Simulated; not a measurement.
# V_F-H in LiF (Fm-3m), charge +1, part 2 of 2

Wanted: the geometry of V_F-H at charge +1 in LiF (Fm-3m), and the states that it brings. We take a cell of 54 host atoms with 1 F taken out and 1 H put in.

Plane-wave PAW DFT, PBEsol; relaxation and single points of a defect supercell at fixed charge in a uniform background.

So far. Step 2 (Geometry, PBEsol): Neighbours of the added atoms: H54: Li46 2.19, Li28 2.20, Li34 2.20 Å.

## (3) Single point

Level of this step: plane-wave PAW DFT, PBEsol; single point of a charged defect supercell on the structure relaxed with PBEsol; PAW set soft_1.

The relaxed structure is kept and the sampling changed to a 2×2×2 shifted mesh. This run also reports how far each state near the gap is spread, and the spin density at the nuclei.

The sampling is now a 2×2×2 shifted mesh.

The input, qp1_M1.point/input.yaml:

```yaml
crystal:
  checkpoint: "../qp1_M1.relax.run"
  host: checkpoint
total_charge: 1
basis:
  ecutwfc: 420
  xc_grid: 2
hamiltonian:
  xc: pbesol
  pseudopotentials: { kind: paw, paw: { folder: soft_1 }, xc_functional: pbe }
kpoints:
  mp_grid: { grid: [2, 2, 2], shift: [0.5, 0.5, 0.5] }
magnetization:
  spin_polarized: true
  initial_magnetization: 1
  spin_locking: { lock_magnetization: hard }
scf:
  occupations: { method: fermi_dirac, width: 0.01 }
  max_iter: 100
output:
  forces: true
  eigenvalues: true
  charged_corrections:
    epsilon: 2.09
    static_epsilon: 9.46
    defect_position: [0.5, 0.5, 0.5]
  eigenstates: { localisation: true }
  populations: true
  efg: {}
  band_densities: [{ bands: [v1, v1] }, { bands: [c1, c1] }]
  write_density: true
  write_potential: true
  volumetric_format: npy
  elf: true
checkpoint:
  read: "../qp1_M1.relax.run"
  write: "../qp1_M1.point.run"
  compress: false
  write_wavefunctions: false
  write_every: 100000
```

Launch:

```
$ dft run input.yaml --threads 4 --pin off --max-ram 7536MiB --backend cpu --events-out ev --progress --plain --runs-dir out
```

Numbers of over 12 decimals in the logs are rounded to 6 here.

The program printed:

```text
[...]
crystal.checkpoint: the structure is that of <dir>, a `relax` run, at its step 5: its result, under pbesol at a charge of 1 e; 54 atoms read, 0 with a starting moment; crystal.structure_sha256 for this input is
[...]
Crystal: 54 atoms, lattice volume = 434.138 Å³
Basis set: ecut = 420 eV, 8441 PW (Γ), exchange–correlation on 120×120×120 points (8 copies of the dense FFT grid, shifted against one another)
Bands: 186, of which v1, the nominal top of the filled ones, is band 132 counted from 1 (131 counted from 0)
Symmetry: 1 space group operations
[...]
k-points: 4 of 8 (time reversal used)
[...]
Starting moments: Σ|m| = 1 μB on 54 of 54 sites; this step starts from the density that it was given
[...]
SCF iter   7: F=-26393.013057 eV  HF=-26393.013057 eV  |F-HF|=8.61e-9  |Δ(HF+E_count)|=   3.98e-8  Δρ=7.73e-7 (↑7.67e-7 ↓7.73e-7)  dr2=8.65e-9  dr2_m=5.95e-10  M=1.000 μB ∫|m|=1.032 μB  ethr=3.80e-11  ⟨swp⟩=20.2  Hψ=10140  notcnv=0
SCF 1 converged in 7 iterations: F = -26393.013057 eV  dr2 = 8.65e-9
[...]
SCF converged after 7 iterations
Stability checked in part: among states of this total moment the steps that led to this state did not find it unstable. No probe was made; neither looks for a lower state of another moment (fixed_total_moment; see scf.lower_state_search)
Magnetization: 1.0000 μB (132.0000 up, 131.0000 down)
Absolute magnetization: 1.0310 μB (∫|ρ↑−ρ↓|, with the PAW one-centre terms)
[...]
Per-site moments (μB) at R_I (Å): [(1.2939058333834917e-5, 0.814195), (0.000386445, 0.824509), (0.000123107, 0.824954), [... 51 left out ...]
Free energy (F): -26393.013057 eV
[...]
Internal energy: -26393.013057 eV  (E = F + TS)
E sigma→0 (E₀):  -26393.013057 eV
Fermi energy:    2.237433 (↑ 5.582966, ↓ 2.224532) eV
[...]
--- Forces (eV/Å), atoms counted from 1 ---
  atom   1  Li     0.00404396    -0.00125589     0.00153158
  atom   2  F     -0.00169385    -0.00285817    -0.00336397
  [... 7 atoms left out ...]
  atom  10  F      0.00376677     0.00503346     0.00227463
  [... 11 atoms left out ...]
  atom  22  F      0.00561623     0.00362325     0.00024711
  [... 3 atoms left out ...]
  atom  26  F      0.00700270     0.00097198     0.00201399
  [... 1 atom left out ...]
  atom  28  Li    -0.00359468     0.00147460    -0.00061019
  [... 3 atoms left out ...]
  atom  32  Li    -0.00385413     0.00403603    -0.00087996
  [... 1 atom left out ...]
  atom  34  Li     0.00095675     0.00452090    -0.00488695
  [... 9 atoms left out ...]
  atom  44  Li     0.00102918    -0.00098334     0.00330603
  [... 1 atom left out ...]
  atom  46  Li    -0.00171801    -0.00158327     0.00433749
  [... 3 atoms left out ...]
  atom  50  Li    -0.00402051    -0.00240496    -0.00424743
  [... 3 atoms left out ...]
  atom  54  H     -0.00204417    -0.00650363     0.00169753
  max |Σ_I F_I| component: 5.60e-7 eV/Å
--- PAW observables at the nuclei: V_zz in 10²¹ V/m², potentials from the cell's mean, atoms counted from 1 ---
  [... 18 lines on atoms farther from the defect left out ...]
  atom  10  F  V_zz =    -1.006127   η = 0.9616   by run symmetry: allowed
            electrostatic potential = -734.530434 V   contact ρ = 3115.072445 e/Å³   contact ρ_s (e/Å³): all electrons +0.030319, valence +0.055178
  [... 22 lines on atoms farther from the defect left out ...]
  atom  22  F  V_zz =    -1.009999   η = 0.9578   by run symmetry: allowed
[...]
atom  26  F  V_zz =    -1.009730   η = 0.9481   by run symmetry: allowed
[...]
atom  28  Li V_zz =    +0.111108   η = 0.0052   by run symmetry: allowed
[...]
atom  32  Li V_zz =    +0.111549   η = 0.0021   by run symmetry: allowed
[...]
atom  34  Li V_zz =    +0.110994   η = 0.0013   by run symmetry: allowed
[...]
atom  44  Li V_zz =    +0.111724   η = 0.0002   by run symmetry: allowed
[...]
atom  46  Li V_zz =    +0.110731   η = 0.0134   by run symmetry: allowed
[...]
atom  50  Li V_zz =    +0.111352   η = 0.0019   by run symmetry: allowed
[...]
atom  54  H  V_zz =    -0.000572   η = 0.9373   by run symmetry: allowed
[...]
--- Charged-cell corrections in eV (Makov–Payne, q = +1.000 e, ε = 2.090 of the electrons, 9.460 with the ions) ---
[...]
E_corr1          = +1.314032  (monopole, q²α_M/2εL)
  F Makov-Payne    = n/a  (the rows are of the electrons' constant alone; dft place-levels tells what screens the charge)
[...]
--- Band table (eV; the first three rows and the last of 8) ---
[...]
[... further k-points left out ...]
--- Löwdin populations: 54 sites ---
  site symbol       q [e]    m [muB]
     0     Li      2.2163     0.0003
     1      F      7.7153     0.0005
  [... 7 atoms left out ...]
     9      F      7.7092     0.0123
  [... 11 atoms left out ...]
    21      F      7.7092     0.0125
  [... 3 atoms left out ...]
    25      F      7.7093     0.0123
  [... 1 atom left out ...]
    27     Li      2.2224     0.0070
  [... 3 atoms left out ...]
    31     Li      2.2222     0.0069
  [... 1 atom left out ...]
    33     Li      2.2224     0.0070
  [... 9 atoms left out ...]
    43     Li      2.2223     0.0069
  [... 1 atom left out ...]
    45     Li      2.2225     0.0070
  [... 3 atoms left out ...]
    49     Li      2.2223     0.0070
  [... 3 atoms left out ...]
    53      H      0.9846     0.8026
  spilling = 0.005897 (of n_electrons = 263.000000)
--- Band densities, each state counted as filled ---
  window                                       electrons  max residual (eV)  cut levels
  bands: [v1, v1]                    1.000000 + 1.000000             5.0e-5           1
  bands: [c1, c1]                    1.000000 + 1.000000             1.7e-4           0
```

The job ended after 94 s (4 threads of Arm Neoverse N1, shared host; peak memory 1.9 GiB).

Under PBEsol at a 2×2×2 shifted mesh the largest force component on this structure is 0.02 eV/Å.

States next to the filling edge at the first k-point, on the run's own zero (eigenstates.tsv). The participation number counts the atoms that a state is spread over, of 54; bands count from 0.

```tsv
spin	band	energy (eV)	occupation	participation	largest share on	share
down	125	0.754	1.00	20.6	F53	0.09
down	126	0.754	1.00	20.6	F53	0.09
down	127	0.767	1.00	21.5	F20	0.08
down	128	0.767	1.00	21.6	F8	0.09
down	129	0.857	1.00	24.6	F51	0.07
down	130	0.857	1.00	24.6	F47	0.07
down	131	3.579	0.00	2.1	H54	0.68
down	132	10.363	0.00	52.1	Li11	0.02
down	133	11.080	0.00	46.4	H54	0.06
down	134	11.411	0.00	31.0	H54	0.10
down	135	11.412	0.00	31.0	H54	0.10
up	126	0.746	1.00	19.9	F53	0.10
up	127	0.761	1.00	18.3	F20	0.10
up	128	0.761	1.00	18.4	F8	0.11
up	129	0.776	1.00	13.0	H54	0.22
up	130	0.851	1.00	24.0	F51	0.07
up	131	0.851	1.00	24.0	F47	0.07
up	132	10.271	0.00	49.4	H54	0.04
up	133	10.868	0.00	29.3	H54	0.13
up	134	11.049	0.00	13.6	H54	0.22
up	135	11.051	0.00	13.6	H54	0.22
up	136	11.540	0.00	48.0	H54	0.04
```

Under PBEsol at the first k-point of a 2×2×2 shifted mesh, the highest filled state is spin down, spread over 25 of 54 atoms, and the lowest empty one, 2.72 eV above it, is spin down, spread over 2 of 54 atoms.

Valence electrons by atom (Löwdin), nearest atoms first, with the excess over far atoms of the same element, which can also hold differences between inequivalent host sites (the log counts sites from 0):

```tsv
atom	distance from the centre (Å)	electrons	excess
H54	0.02	0.985	-
Li44	2.19	2.222	0.005
Li32	2.20	2.222	0.005
Li28	2.20	2.222	0.005
Li50	2.21	2.222	0.005
Li46	2.21	2.222	0.005
Li34	2.22	2.222	0.005
F26	2.77	7.709	-0.008
```

The largest moments in the atoms' spheres: H54 0.66, F29 0.01, F24 0.01, F45 0.01, F39 0.01, F12 0.01 μB.

Isotropic hyperfine couplings from the contact spin densities (Fermi contact term with core polarisation, no dipolar part), the largest:

```tsv
atom	isotope	distance from the centre (Å)	contact spin density (e/Å³)	A (MHz)
H54	1H	0.02	1.98	1312.2
F24	19F	2.78	0.0321	20.0
F29	19F	2.80	0.0319	19.9
F45	19F	2.79	0.0317	19.8
F39	19F	2.78	0.0313	19.5
F12	19F	2.79	0.0312	19.4
F22	19F	2.77	0.0310	19.3
F33	19F	2.80	0.0308	19.2
F43	19F	2.78	0.0305	19.0
F10	19F	2.77	0.0303	18.9
```

Spin density in the ac plane at fractional y = 0.500, through the centre, with atoms of F and H within 0.45 Å of it.

Ten even steps from '_' (0.00 × 1e-1 e/Å³) to '@' (9.24 × 1e-1 e/Å³), each cell a mean:
```
________________________________________________
________________________________________________
________________________________________________
________________________________________________
________________________________________________
________________________________________________
________________________________________________
________________________________________________
________________________________________________
____________________......______________________
____________________::====..____________________
____________________::##@@==..__________________
____________________..--##==..__________________
______________________..::::..__________________
________________________________________________
________________________________________________
________________________________________________
________________________________________________
________________________________________________
________________________________________________
________________________________________________
________________________________________________
________________________________________________
________________________________________________
```
Columns run along a (8.5 Å), rows up along c (8.5 Å). Atoms in or near the plane, at fractional coordinates: F at (0.17, 0.17), F at (0.17, 0.50), F at (0.17, 0.83), F at (0.50, 0.17), F at (0.50, 0.83), F at (0.83, 0.17), F at (0.83, 0.50), F at (0.83, 0.83), H at (0.50, 0.50).

Valence density in the ac plane at fractional y = 0.500, through the centre, with atoms of F and H within 0.45 Å of it. It is the smooth field of the valence electrons, not physical close to the nuclei.

Ten even steps from '_' (0 e/Å³) to '@' (12 e/Å³), each cell a mean:
```
________________________________________________
______________________________________..________
____..==--..________..==--__________..++--..____
____..**@@--________::##%%--________..##@@--____
______--%%++..________==%%++..________--##==..__
________::::..__________::::____________....____
________________________________________________
________________________________________________
________________________________________________
______..______________________________..________
____..====..________________________::++--______
____..**@@==________________________::%%%%--____
______::##++..________________________==##==____
________..::..__________________________::..____
________________________________________________
________________________________________________
________________________________________________
______..____________....____________....________
____::==--__________::++==..________::++--..____
____..##@@--________..##@@==________::%%@@--____
______--##==..________::**==..________--**--____
________..::____________....____________....____
________________________________________________
________________________________________________
```
Columns run along a (8.5 Å), rows up along c (8.5 Å). Atoms in or near the plane, at fractional coordinates: F at (0.17, 0.17), F at (0.17, 0.50), F at (0.17, 0.83), F at (0.50, 0.17), F at (0.50, 0.83), F at (0.83, 0.17), F at (0.83, 0.50), F at (0.83, 0.83), H at (0.50, 0.50).

ELF in the ac plane at fractional y = 0.500, through the centre, with atoms of F and H within 0.45 Å of it. It is the smooth field of the valence electrons, not physical close to the nuclei.

Ten even steps from '_' (0.21 × 1e-1) to '@' (9.98 × 1e-1), each cell a mean:
```
__::==--..________::==--..________--++==::______
..++####**--____..++####**--____::++####**--____
..++########--__..**######**--__..**########--__
__==##**++##**::__++##****##**..__==##**++##**::
__::**##**####==__::####**####--__::**##**####==
____--**######++..__--########==____::**######==
______::++****==..____--++****--______::==**++--
__________::::::________..::::____________..::__
__::====::________::==--..________--==--..______
..++####**==..__..**@@@@##--____::**####**--____
..++########==....##@@@@@@%%--__--**######**--__
__==##**++####--__==@@@@@@@@##....++##****##**..
__..**##**####++....##@@@@@@@@--__--####**####--
____::**######++..__::##@@@@@@==____--########==
______..==**++--______..==**++..______::++**++::
__________....______....__________....____....__
__--====::________--++++--..____::==++==::______
::++####**--____..**######==..__--**####**--____
..**########--__..**########==__::**########--__
__++##**++##**::__==##**++##**::__++##**++##**..
__::**##**####==__..**########==__::**##**####--
____--**######==____::**######==____--**######==
______::++**++--______..==++++::______::==++++::
__________....____________....____________....__
```
Columns run along a (8.5 Å), rows up along c (8.5 Å). Atoms in or near the plane, at fractional coordinates: F at (0.17, 0.17), F at (0.17, 0.50), F at (0.17, 0.83), F at (0.50, 0.17), F at (0.50, 0.83), F at (0.83, 0.17), F at (0.83, 0.50), F at (0.83, 0.83), H at (0.50, 0.50).

From the caveats of place-levels on the PBEsol run of this state at a 2×2×2 shifted mesh, each cut to its opening words:

- charge +1 (1 μB): its alignment with the host at atomic sites is doubtful: the cell is too small to show whether the defect's potential has decayed: take a larger one

## (4) Outcome

```yaml
charge: +1
total_moment: 1.00 μB, locked in the input
energy_gained_in_the_first_finished_relaxation_of_this_state_as_set_up: 1.46 eV, from the start as set up
largest_displacement_from_the_places_given_at_the_start: 0.32 Å
atoms_nearest_to_the_centre: H 0.02, Li 2.19, Li 2.20, Li 2.20, Li 2.21, Li 2.21, Li 2.22 Å
correction_by_place_levels_image_charge_and_alignment_pbesol: 0.16 eV
highest_filled_state_at_the_first_k_point: spin down, spread over 25 of 54 atoms
lowest_empty_state_at_the_first_k_point: 2.72 eV above it, spin down, spread over 2 of 54 atoms
largest_moment_in_an_atom_s_sphere: 0.66 μB on H54
largest_contact_hyperfine_coupling: 1312 MHz (1H, H54)
```

At charge +1 the cell relaxes by 1.46 eV from its start (a figure that depends in part on that start) in its first finished relaxation; after the last one (PBEsol) atoms stand up to 0.32 Å from the places given at the start; at the first k-point the highest filled state is spread over 25 of 54 atoms and the lowest empty one lies 2.72 eV above it. place-levels (PBEsol) holds charge +1 at 1 μB, and puts (+1/0) at 1.89 eV above the valence top, with a gap of 9.06 eV. The energy fell by 1.458 eV from the randomly displaced start; against the sites as typed, H54 ends farthest off, by 0.32 Å, once the mean shift is taken out. Against a neutral run at the same places, place-levels reads the difference in charge as narrow (0.53 Å where it is widest against the cell, wide from 1.20 Å); the carrier so read can be that of either run. What this leaves open: the images are only 8.5 Å apart; PBEsol makes the gap too small and tends to spread out bound carriers.

[Logs are printed without paths, hosts, clocks, repeated set-up lines and the standing remarks that a program may print on its own settings, such as how far it seeks lower states.]

[Hosts, paths, dates, database ids (printed as entryN), source tags and the programs' standing remarks are cut or masked in the printed files.]

[A defect's name tells the site on which it was built; relaxed atoms can leave that site.]

[For some hosts the program warned that the k-mesh of the response run may be too coarse for force constants and the static dielectric constant; such warnings are not shown here.]
